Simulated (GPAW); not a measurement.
A computed C K-edge spectrum of one site in a crystal of C, N and Y, with its zero at a photon energy of about 279.3 eV (uncertain by a few eV). Method: GPAW, PBE, excited-electron core hole (neutral cell) in a small cell, dipole transitions, broadening that rises with energy.

Energy from the lowest empty level; intensity scaled to a mean of 1 over the first 20 eV:

```
E (eV)  intensity
  -2.0       0.00
  -1.0       0.00
   0.0       0.00
   1.0       0.17
   2.0       0.53
   3.0       0.56
   4.0       1.29
   5.0       1.01
   6.0       2.22
   7.0       1.59
   8.0       1.19
   9.0       1.69
  10.0       2.18
  11.0       1.45
  12.0       1.28
  13.0       1.34
  14.0       0.88
  15.0       0.66
  16.0       0.62
  17.0       0.44
  18.0       0.26
  19.0       0.29
  20.0       0.41
  21.0       0.51
  22.0       0.67
  23.0       0.93
  24.0       1.25
  25.0       1.53
  26.0       1.55
  27.0       1.23
```

Q: Which coordination does this site have?

A K edge sees empty p states; the first features are C p mixed into the empty d states of the Y neighbours, and the broad ones above probably into the cations' higher empty bands. It is atom 9 of C on a N site in YN, with 6 Y at 2.45 Å (octahedral; the defect atom itself). Its main maxima below 24 eV lie at 2.4 eV (0.71), 4.1 eV (1.33), 5.9 eV (2.25), 9.9 eV (2.19) and 12.6 eV (1.40). A near-edge spectrum doesn't fix the structure by itself; it is matched against candidates. The hole lies in one spin channel, while the script sums the empty states of both and takes the lower zero; where the two channels are split, this blurs and shifts the curve. The starting moments shrank to 0.00 μB or less, so this is hardly a magnetic state. In so small a cell the defects form an ordered array, and no site is far from one. The mesh is coarse (0.37 Å⁻¹ between points), so small maxima may be mesh ripples. Lifetime broadening is put in by hand, and intensities beyond about 20 eV depend on it and on the partial waves.

Wall times of the underlying runs (GPAW, PBE, spin-polarised, Y8CN7, 16 atoms, k-mesh 3×3×3, cutoff 450 eV), all on 4 MPI ranks of AMD EPYC 9R45 (Zen 5), shared host:

| run | spectrum's k-mesh | empty bands | core hole | wall time |
| --- | --- | --- | --- | --- |
| SCF | – | – | – | 28 s |
| core-level spectrum | 3×3×3 | 150 | XCH | 60 s |

[Banner, clock and machine lines of the logs are left out without a mark of their own.]

[Logs are printed without paths, hosts, clocks, repeated set-up lines and the standing remarks that a program may print on its own settings, such as how far it seeks lower states.]

[Hosts, paths, dates, database ids (printed as entryN), source tags and the programs' standing remarks are cut or masked in the printed files.]

[Lists of maxima count a maximum above −3 eV only where it reaches 4 % of the highest in the window and stands out from its surroundings by 2 % of it (1.5 % where it reaches 55 %); shoulders and weaker maxima are passed over, and of the rest the first, up to two pre-edge ones and the few strongest are named.]
